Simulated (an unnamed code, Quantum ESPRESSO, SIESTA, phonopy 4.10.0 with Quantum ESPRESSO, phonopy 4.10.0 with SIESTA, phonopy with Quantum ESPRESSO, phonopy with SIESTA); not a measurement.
## NaCl (Fm-3m): what a setting does to phonons from forces

Which setting is enough for the force constants of NaCl (Fm-3m)?

Program: Quantum ESPRESSO 7.5. Level of theory: DFT PBEsol, plane waves, GBRV ultrasoft pseudopotentials (first level). Results are calculated unless marked as measured.

The database entry behind the starting cell differs from later determinations by our own check (an axis about 0.4 % short against later determinations), so it need not match the best structure at ambient conditions.

## Step 1: Set-up

It takes space group Fm-3m (No. 225, cubic). Conventional cell: a = 5.620 Å, b = 5.620 Å, c = 5.620 Å, α = 90.00°, β = 90.00°, γ = 90.00°. Nearest to Na lie 6 Cl at 2.81 Å. Nearest to Cl lie 6 Na at 2.81 Å. Farther neighbours and most contacts between anions are not listed.

As a file:

```cif
data_structure
_symmetry_space_group_name_H-M 'Fm-3m'
_symmetry_Int_Tables_number 225
_cell_length_a 5.6200
_cell_length_b 5.6200
_cell_length_c 5.6200
_cell_angle_alpha 90.000
_cell_angle_beta 90.000
_cell_angle_gamma 90.000
_cell_volume 177.50
loop_
_atom_site_label
_atom_site_type_symbol
_atom_site_symmetry_multiplicity
_atom_site_Wyckoff_symbol
_atom_site_fract_x
_atom_site_fract_y
_atom_site_fract_z
_atom_site_occupancy
Na1 Na 4 a 0.00000 0.00000 0.00000 1
Cl1 Cl 4 b 0.00000 0.50000 0.00000 1
```

## Step 2: A probe with smearing

A cheap run with smearing and empty bands tells whether the crystal has a gap, which sets the smearing width and the k meshes later on.

This step: DFT PBEsol, scalar-relativistic, plane waves, PAW; PAW set soft_1 (unnamed code).

Input file input.yaml:

```yaml
crystal:
  lattice:
    - [-2.81, 0.0, 2.81]
    - [0.0, 2.81, 2.81]
    - [-2.81, 2.81, 0.0]
  atoms:
    - { symbol: Na, position: [0.0, 0.0, 0.0] }
    - { symbol: Cl, position: [0.5, 0.5, 0.5] }
kpoints:
  mp_grid: { grid: [6, 6, 6] }
hamiltonian:
  xc: pbesol
  pseudopotentials: { kind: paw, paw: { folder: soft_1 }, xc_functional: pbe }
scf:
  occupations: { method: gaussian, width: 0.1 }
output:
  forces: true
  stress: true
  eigenvalues: true
```

Run with:

```sh
dft run input.yaml --threads 2 --pin off --max-ram 5120MiB --backend cpu --events-out ev --progress --plain --runs-dir out
```

Numbers of over 12 decimals in the logs are rounded to 6 here.

Log:

```text
Engine: dft, aarch64-unknown-linux-gnu
Pseudopotentials: kind: paw
Pseudopotential: Na, paw, valence charge 9, recommended cutoff 420 eV (normal), soft_1/Na.paw
Pseudopotential: Cl, paw, valence charge 7, recommended cutoff 420 eV (normal), soft_1/Cl.paw
Functional definition: PBEsol
  exchange = pbesol_x
  correlation = pbesol_c
Crystal: 2 atoms, lattice volume = 44.376 Å³
Basis set: ecut = 420 eV, 893 PW (Γ), exchange–correlation on 54×54×54 points (8 copies of the dense FFT grid, shifted against one another)
Bands: 12, of which v1, the nominal top of the filled ones, is band 8 counted from 1 (7 counted from 0)
Symmetry: 48 space group operations
Space group: Fm-3m (ITA 225), of the structure as read, at distance tolerance 3.5e-5 Å
k-points: 16 of 216
Non-local potential: Na, projectors of the file, l = 0: 3, l = 1: 2, l = 2: 1
Non-local potential: Cl, projectors of the file, l = 0: 2, l = 1: 2, l = 2: 1
[...]
E_ewald      = -939.485157
  E_core_change = 0.133126  (= ΣΔE_core)
  E_smearing   = -0.000000  (= −TS)
  E_closure    = -0.000000  (closes the sum)
  Σ components = -2540.287407   (vs F -2540.287407, Δ=0.00e0)
--- Forces (eV/Å), atoms counted from 1 ---
  atom   1  Na     0.00000000     0.00000000     0.00000000
  atom   2  Cl    -0.00000000    -0.00000000    -0.00000000
  max |Σ_I F_I| component: 7.69e-30 eV/Å
--- Stress (GPa, compression-positive) ---
       -0.243259      -0.000000       0.000000
        0.000000      -0.243259      -0.000000
       -0.000000       0.000000      -0.243259
  P = ⅓ Tr σ = -0.2433 GPa (-2.433 kbar)
--- Band table (eV; the first three rows and the last of 16) ---
  k-point 0: bands = [... 4 lower, -11.5959, 1.0691, 1.0691, 1.0691, 6.0455, 11.9759, 11.9759, 11.9759]
  k-point 1: bands = [... 4 lower, -11.5115, 0.4404, 0.9970, 0.9970, 6.8743, 11.1932, 12.2617, 12.2617]
  k-point 2: bands = [... 4 lower, -11.3350, -0.5237, 0.8598, 0.8598, 7.9652, 11.0297, 12.0894, 12.0894]
  k-point 15: bands = [... 4 lower, -11.1797, -0.4278, 0.1193, 0.3261, 9.3751, 9.7572, 11.4225, 13.0130]
[key lines of the parts left out:]
SCF converged after 7 iterations
Free energy (F): -2540.287407 eV
Fermi energy:    3.558380 eV
```

It took 0.53 s on 2 threads of Arm Neoverse V1, shared host; peak memory 0.25 GiB.

Numbers from this step:

```
pressure          : -0.2433 GPa
gap on the k-mesh : 4.976 eV
volume per atom   : 22.19 Å³
```

A gap of 5.0 eV opens on this mesh, so the crystal is taken as an insulator; the start stands at -0.24 GPa.

## Step 3: The level's own cell, Quantum ESPRESSO PBEsol

A level has its own equilibrium cell, which is sought here; levels that aren't relaxed below take the first one's cell. Plane waves with GBRV ultrasoft potentials: the basis doesn't move with the atoms and converges with the cutoff.

This step: DFT PBEsol, plane waves, GBRV ultrasoft pseudopotentials (Quantum ESPRESSO 7.5).

Input file relax.py:

```python
import os
import numpy as np
from ase.io import read, write
from ase.calculators.espresso import Espresso, EspressoProfile
from ase.constraints import FixSymmetry
from ase.optimize import BFGS
from ase.filters import FrechetCellFilter

def calculator(label):
    return Espresso(profile=EspressoProfile(command='mpirun -n 2 pw.x -nk 2', pseudo_dir=os.path.abspath('pseudo')), directory=label,
                    pseudopotentials={'Na': 'Na.upf', 'Cl': 'Cl.upf'}, kpts=(6, 6, 6),
                    input_data=dict(ecutwfc=61.0, ecutrho=366.0, occupations='smearing', smearing='gaussian', degauss=0.002, conv_thr=1e-10,
                                    mixing_beta=0.7, electron_maxstep=200, tprnfor=True, tstress=True))

atoms = read('POSCAR')
atoms.set_constraint(FixSymmetry(atoms, symprec=1e-3))
atoms.calc = calculator('relax')
opt = BFGS(FrechetCellFilter(atoms), trajectory='relax.traj')
if not opt.run(fmax=0.002, steps=80):
    raise RuntimeError('relaxation not converged')
print('cell', atoms.cell.cellpar().round(4), 'volume per atom', round(atoms.get_volume() / len(atoms), 4))
```

Input file POSCAR:

```
Na Cl
 1.0000000000000000
    -2.8100000000000001    0.0000000000000000    2.8100000000000001
     0.0000000000000000    2.8100000000000001    2.8100000000000001
    -2.8100000000000001    2.8100000000000001    0.0000000000000000
 Na  Cl 
   1   1
Direct
 -0.0000000000000000  0.0000000000000000 -0.0000000000000000
  0.5000000000000000  0.5000000000000000  0.5000000000000000
```

Run with:

```sh
python relax.py
```

Log:

```text
[clock times left out]
Step          Energy          fmax
BFGS:    0    -1750.140044        0.018844
BFGS:    1    -1750.140059        0.017431
BFGS:    2    -1750.140128        0.000243
cell [ 3.9668  3.9668  3.9668 60.     60.     60.    ] volume per atom 22.0688
```

Relaxation path:

```
step  energy less that of the first step (eV)  volume (Å³)
   1                                   0.0000        44.38
   2                                   0.0000        44.36
   3                                  -0.0001        44.14
```

```
conventional cell, symmetrised  before  after  change
                         a (Å)   5.620  5.610  -0.2 %
                         b (Å)   5.620  5.610  -0.2 %
                         c (Å)   5.620  5.610  -0.2 %
              volume (Å³/atom)   22.19  22.07  -0.5 %
```

The relaxed structure:

```
CELL_PARAMETERS angstrom
-2.80496 0.00000 2.80496
0.00000 2.80496 2.80496
-2.80496 2.80496 0.00000
ATOMIC_POSITIONS crystal
Na 0.00000 0.00000 0.00000
Cl 0.50000 0.50000 0.50000
```

Numbers from this step:

| Item | Value |
| --- | --- |
| volume per atom | 22.07 Å³ |

The cutoff is raised for this step, since the stress converges more slowly than the forces and a low one would shrink the cell.

## Step 4: Forces on displaced atoms, Quantum ESPRESSO PBEsol (own cell)

At the zone centre all cells move alike, so single atoms of the unit cell are moved, by 0.02 Å along the few directions that symmetry leaves unlike. A plane-wave run of another program serves as the yardstick of the series.

Input file forces.py:

```python
import os
import numpy as np
from ase.io import read, write
from ase.calculators.espresso import Espresso, EspressoProfile
from glob import glob

def calculator(label):
    return Espresso(profile=EspressoProfile(command='mpirun -n 2 pw.x -nk 2', pseudo_dir=os.path.abspath('pseudo')), directory=label,
                    pseudopotentials={'Na': 'Na.upf', 'Cl': 'Cl.upf'}, kpts=(6, 6, 6),
                    input_data=dict(ecutwfc=45.0, ecutrho=270.0, occupations='smearing', smearing='gaussian', degauss=0.002, conv_thr=1e-10,
                                    mixing_beta=0.7, electron_maxstep=200, tprnfor=True, tstress=False))

forces = []
for name in sorted(glob('POSCAR-*')):
    atoms = read(name, format='vasp')
    atoms.calc = calculator(name.replace('POSCAR', 'disp'))
    forces.append(atoms.get_forces())
    print(name, 'energy', round(atoms.get_potential_energy(), 6), 'eV  largest force', round(float(abs(forces[-1]).max()), 5), 'eV/A', flush=True)
np.save('forces.npy', np.array(forces))
```

Input file POSCAR:

```
Na Cl
 1.0000000000000000
    -2.8049593000000015    0.0000000000000000    2.8049593000000019
     0.0000000000000000    2.8049593000000019    2.8049593000000015
    -2.8049593000000015    2.8049593000000019    0.0000000000000000
 Na  Cl 
   1   1
Direct
  0.0000000000000000  0.0000000000000000 -0.0000000000000000
  0.5000000000000001  0.5000000000000000  0.5000000000000000
```

Input file displace.py:

```python
import phonopy
from phonopy.interface.calculator import read_crystal_structure, write_supercells_with_displacements

cell, info = read_crystal_structure('POSCAR', interface_mode='vasp')
ph = phonopy.Phonopy(cell, supercell_matrix=[1, 1, 1], primitive_matrix='P')
ph.generate_displacements(distance=0.02)
write_supercells_with_displacements('vasp', ph.supercell, ph.supercells_with_displacements)
ph.save('phonopy_disp.yaml')
print(len(ph.supercells_with_displacements), 'displaced supercells of', len(ph.supercell), 'atoms')
```

Run with:

```sh
python displace.py
python forces.py
```

Log:

```text
POSCAR-001 energy -1750.1366 eV  largest force 0.0202 eV/A
POSCAR-002 energy -1750.136599 eV  largest force 0.0202 eV/A
```

The largest force component is 0.020 eV/Å. The forces are taken at 45 Ry, well under the cutoff of the relaxation, so they carry a larger basis error.

## Step 5: From forces to phonons, Quantum ESPRESSO PBEsol (own cell)

Forces over shifts give the constants, symmetry fills in the rest, and the drift of the forces is removed so that the acoustic modes vanish at Γ.

Input file phonons.py:

```python
import numpy as np
import phonopy

ph = phonopy.load('phonopy_disp.yaml', produce_fc=False, is_nac=False)
f = np.load('forces.npy')
ph.forces = f - f.mean(axis=1, keepdims=True)
ph.produce_force_constants()
ph.symmetrize_force_constants()
ph.run_qpoints([[0, 0, 0]])
print('THz', np.round(ph.qpoints.frequencies[0], 3))
ph.set_irreps([0, 0, 0], degeneracy_tolerance=0.05)
ph.show_irreps()
```

Run with:

```sh
python phonons.py
```

Log:

```text
THz [-0.     0.     0.     5.003  5.003  5.003]

-------------------------------
  Irreducible representations
-------------------------------
q-point: [0. 0. 0.]
Point group: m-3m
Point group at q-point: m-3m

Original rotation matrices:

     1         2         3         4         5         6
 --------  --------  --------  --------  --------  --------
  1  0  0  -1  0  0   1  1  1  -1 -1 -1   0  1  0   0 -1  0
  0  1  0   0 -1  0   0  0 -1   0  0  1   1  0  0  -1  0  0
  0  0  1   0  0 -1  -1  0  0   1  0  0  -1 -1 -1   1  1  1

     7         8         9        10        11        12
 --------  --------  --------  --------  --------  --------
  0  0 -1   0  0  1   0  0  1   0  0 -1  -1  0  0   1  0  0
  1  1  1  -1 -1 -1  -1 -1 -1   1  1  1   0 -1  0   0  1  0
  0 -1  0   0  1  0   1  0  0  -1  0  0   1  1  1  -1 -1 -1

    13        14        15        16        17        18
 --------  --------  --------  --------  --------  --------
 -1 -1 -1   1  1  1   0 -1  0   0  1  0   0  0  1   0  0 -1
  0  0  1   0  0 -1  -1  0  0   1  0  0   0  1  0   0 -1  0
  0  1  0   0 -1  0   0  0 -1   0  0  1  -1 -1 -1   1  1  1

    19        20        21        22        23        24
 --------  --------  --------  --------  --------  --------
 -1  0  0   1  0  0  -1 -1 -1   1  1  1   0 -1  0   0  1  0
  0  0 -1   0  0  1   1  0  0  -1  0  0   1  1  1  -1 -1 -1
  0 -1  0   0  1  0   0  0  1   0  0 -1  -1  0  0   1  0  0

    25        26        27        28        29        30
 --------  --------  --------  --------  --------  --------
  1  0  0  -1  0  0   1  1  1  -1 -1 -1   0  1  0   0 -1  0
 -1 -1 -1   1  1  1   0 -1  0   0  1  0   0  0  1   0  0 -1
  0  1  0   0 -1  0   0  0 -1   0  0  1   1  0  0  -1  0  0

    31        32        33        34        35        36
 --------  --------  --------  --------  --------  --------
  0  0 -1   0  0  1  -1 -1 -1   1  1  1   0 -1  0   0  1  0
[...]
37        38        39        40        41        42
 --------  --------  --------  --------  --------  --------
[...]
43        44        45        46        47        48
 --------  --------  --------  --------  --------  --------
[...]
Transformation matrix:

-0.500  0.000 -0.500
 0.000  0.500  0.500
 0.500  0.500  0.000

Rotation matrices after transformation matrix:

     E         i        C4        S4       C4^2       sgh
 --------  --------  --------  --------  --------  --------
[...]
C4        S4       C4^2       sgh       C2        sgd
 --------  --------  --------  --------  --------  --------
[...]
C4^2       sgh       C2        sgd       C3        S6
 --------  --------  --------  --------  --------  --------
[...]
C2        sgd       C3        S6        C4        S4
 --------  --------  --------  --------  --------  --------
[...]
C3        S6        C2        sgd       C3        S6
 --------  --------  --------  --------  --------  --------
[...]
C4        S4        C3        S6        C4        S4
 --------  --------  --------  --------  --------  --------
[...]
0  1  0   0 -1  0   0  0  1   0  0 -1   0  0  1   0  0 -1
  1  0  0  -1  0  0   1  0  0  -1  0  0   0 -1  0   0  1  0

    C3        S6        C2        sgd       C3        S6
 --------  --------  --------  --------  --------  --------
  0 -1  0   0  1  0  -1  0  0   1  0  0   0 -1  0   0  1  0
  0  0  1   0  0 -1   0  0  1   0  0 -1   0  0 -1   0  0  1
 -1  0  0   1  0  0   0  1  0   0 -1  0   1  0  0  -1  0  0

    C2        sgd       C3        S6        C4        S4
 --------  --------  --------  --------  --------  --------
 -1  0  0   1  0  0   0  1  0   0 -1  0   1  0  0  -1  0  0
  0  0 -1   0  0  1   0  0 -1   0  0  1   0  0 -1   0  0  1
  0 -1  0   0  1  0  -1  0  0   1  0  0   0  1  0   0 -1  0

Character table:

  1 (  -0.000): T1u
    ( 3,   0.0) ( 3, 180.0) ( 1,   0.0) ( 1, 180.0) ( 1, 180.0) ( 1,   0.0)
    ( 1,   0.0) ( 1, 180.0) ( 1, 180.0) ( 1,   0.0) ( 1, 180.0) ( 1,   0.0)
    ( 1, 180.0) ( 1,   0.0) ( 1, 180.0) ( 1,   0.0) ( 0,   0.0) ( 0,   0.0)
    ( 1, 180.0) ( 1,   0.0) ( 0,   0.0) ( 0,   0.0) ( 1,   0.0) ( 1, 180.0)
    ( 0,   0.0) ( 0,   0.0) ( 1, 180.0) ( 1,   0.0) ( 0,   0.0) ( 0,   0.0)
    ( 1,   0.0) ( 1, 180.0) ( 0,   0.0) ( 0,   0.0) ( 1,   0.0) ( 1, 180.0)
    ( 0,   0.0) ( 0,   0.0) ( 1, 180.0) ( 1,   0.0) ( 0,   0.0) ( 0,   0.0)
    ( 1, 180.0) ( 1,   0.0) ( 0,   0.0) ( 0,   0.0) ( 1,   0.0) ( 1, 180.0)

  4 (   5.003): T1u
    ( 3,   0.0) ( 3, 180.0) ( 1,   0.0) ( 1, 180.0) ( 1, 180.0) ( 1,   0.0)
    ( 1,   0.0) ( 1, 180.0) ( 1, 180.0) ( 1,   0.0) ( 1, 180.0) ( 1,   0.0)
    ( 1, 180.0) ( 1,   0.0) ( 1, 180.0) ( 1,   0.0) ( 0,   0.0) ( 0,   0.0)
    ( 1, 180.0) ( 1,   0.0) ( 0,   0.0) ( 0,   0.0) ( 1,   0.0) ( 1, 180.0)
    ( 0,   0.0) ( 0,   0.0) ( 1, 180.0) ( 1,   0.0) ( 0,   0.0) ( 0,   0.0)
    ( 1,   0.0) ( 1, 180.0) ( 0,   0.0) ( 0,   0.0) ( 1,   0.0) ( 1, 180.0)
    ( 0,   0.0) ( 0,   0.0) ( 1, 180.0) ( 1,   0.0) ( 0,   0.0) ( 0,   0.0)
    ( 1, 180.0) ( 1,   0.0) ( 0,   0.0) ( 0,   0.0) ( 1,   0.0) ( 1, 180.0)
```

Worked out from the results:

```yaml
highest_optical_zone_centre_mode_no_lo_to_term: 166.9 cm⁻¹
lowest_optical_zone_centre_mode: 166.9 cm⁻¹
```

No LO-TO term; unit eigenvectors of the mass-weighted matrix. The modes at Γ (shares of kinetic energy by element, %):

```
mode  frequency (cm⁻¹)  symmetry  Na %  Cl %
   1               0.0       T1u    39    61
   2               0.0       T1u    39    61
   3               0.0       T1u    39    61
   4             166.9       T1u    61    39
   5             166.9       T1u    61    39
   6             166.9       T1u    61    39
```

Displacements in mode 6 (166.9 cm⁻¹), the largest set to 1:
```
Na1  1.00  0.00  0.00
Cl2 -0.65  0.00  0.00
```

The lowest optical mode at Γ lies at 167 cm⁻¹.

## Step 6: Displaced cells, energy shift 0.001 Ry

The energy shift sets how far the orbitals reach: a small one means longer, softer and dearer orbitals. Strictly confined atomic orbitals (SZ) keep the basis small; forces then carry an error of the basis and a ripple from the real-space grid.

This step: DFT PBEsol, numerical atomic orbitals (SZ), PseudoDojo norm-conserving pseudopotentials converted to PSML (SIESTA 5.4.2).

Input file forces.py:

```python
import os
import numpy as np
from ase.io import read, write
from ase.units import Rydberg
from ase.calculators.siesta import Siesta
from ase.calculators.siesta.parameters import Species
from glob import glob

def calculator(label):
    return Siesta(label='siesta', directory=label, command='mpirun -n 2 siesta < PREFIX.fdf > PREFIX.out', xc='PBEsol', basis_set='SZ',
                  energy_shift=0.001 * Rydberg, mesh_cutoff=800 * Rydberg, spin='non-polarized', pseudo_path=os.path.abspath('pseudo'), symlink_pseudos=True,
                  species=[Species(symbol=e, basis_set='SZ', pseudopotential=e + '.psml') for e in ['Na', 'Cl']],
                  fdf_arguments={'kgrid.MonkhorstPack': ['6 0 0 0.0', '0 6 0 0.0', '0 0 6 0.0'], 'SCF.DM.Tolerance': 1e-6, 'MaxSCFIterations': 200, 'SCF.MustConverge': True,
                                 'ElectronicTemperature': '0.01 eV', 'SCF.Mixer.Weight': 0.2, 'SCF.Mixer.History': 8, 'Diag.ParallelOverK': True,
                                 'Grid.CellSampling': ['0.5 0.5 0.0', '0.5 0.0 0.5', '0.0 0.5 0.5']})

forces = []
for name in sorted(glob('POSCAR-*')):
    atoms = read(name, format='vasp')
    atoms.calc = calculator(name.replace('POSCAR', 'disp'))
    forces.append(atoms.get_forces())
    print(name, 'energy', round(atoms.get_potential_energy(), 6), 'eV  largest force', round(float(abs(forces[-1]).max()), 5), 'eV/A', flush=True)
np.save('forces.npy', np.array(forces))
```

POSCAR is that of step 4.

displace.py is that of step 4.

Run with:

```sh
python displace.py
python forces.py
```

Log:

```text
POSCAR-001 energy -1689.540009 eV  largest force 0.02302 eV/A
POSCAR-002 energy -1689.540033 eV  largest force 0.02187 eV/A
```

The largest force components lie between 0.022 and 0.023 eV/Å.

## Step 7: Force constants by phonopy, energy shift 0.001 Ry

phonons.py is that of step 5.

Run with:

```sh
python phonons.py
```

Log:

```text
THz [0.    0.    0.    5.239 5.239 5.239]

-------------------------------
  Irreducible representations
-------------------------------
q-point: [0. 0. 0.]
Point group: m-3m
Point group at q-point: m-3m

Original rotation matrices:

     1         2         3         4         5         6
 --------  --------  --------  --------  --------  --------
  1  0  0  -1  0  0   1  1  1  -1 -1 -1   0  1  0   0 -1  0
  0  1  0   0 -1  0   0  0 -1   0  0  1   1  0  0  -1  0  0
  0  0  1   0  0 -1  -1  0  0   1  0  0  -1 -1 -1   1  1  1

     7         8         9        10        11        12
 --------  --------  --------  --------  --------  --------
[...]
13        14        15        16        17        18
 --------  --------  --------  --------  --------  --------
[...]
37        38        39        40        41        42
[...]
43        44        45        46        47        48
[...]
Transformation matrix:

-0.500  0.000 -0.500
 0.000  0.500  0.500
 0.500  0.500  0.000

Rotation matrices after transformation matrix:

[...]
C4        S4       C4^2       sgh       C2        sgd
[...]
C4^2       sgh       C2        sgd       C3        S6
[...]
C2        sgd       C3        S6        C4        S4
[...]
C3        S6        C2        sgd       C3        S6
[...]
C4        S4        C3        S6        C4        S4
[...]
C3        S6        C2        sgd       C3        S6
 --------  --------  --------  --------  --------  --------
[...]
C2        sgd       C3        S6        C4        S4
 --------  --------  --------  --------  --------  --------
[...]
0  0 -1   0  0  1   0  0 -1   0  0  1   0  0 -1   0  0  1
  0 -1  0   0  1  0  -1  0  0   1  0  0   0  1  0   0 -1  0

Character table:

  1 (  -0.000): T1u
    ( 3,   0.0) ( 3, 180.0) ( 1,   0.0) ( 1, 180.0) ( 1, 180.0) ( 1,   0.0)
    ( 1,   0.0) ( 1, 180.0) ( 1, 180.0) ( 1,   0.0) ( 1, 180.0) ( 1,   0.0)
    ( 1, 180.0) ( 1,   0.0) ( 1, 180.0) ( 1,   0.0) ( 0,   0.0) ( 0,   0.0)
[...]
4 (   5.239): T1u
[...]
( 0,   0.0) ( 0,   0.0) ( 1, 180.0) ( 1,   0.0) ( 0,   0.0) ( 0,   0.0)
    ( 1, 180.0) ( 1,   0.0) ( 0,   0.0) ( 0,   0.0) ( 1,   0.0) ( 1, 180.0)
```

The highest optical mode goes from 167 cm⁻¹ in the first run to 175 cm⁻¹ in the same cell.

(Part 1 of 3 ends here.)

[Host names and launcher messages were left out of these logs when they were recorded.]

[Logs are printed without paths, hosts, clocks, repeated set-up lines and the standing remarks that a program may print on its own settings, such as how far it seeks lower states.]

[Hosts, paths, dates, database ids (printed as entryN), source tags and the programs' standing remarks are cut or masked in the printed files.]
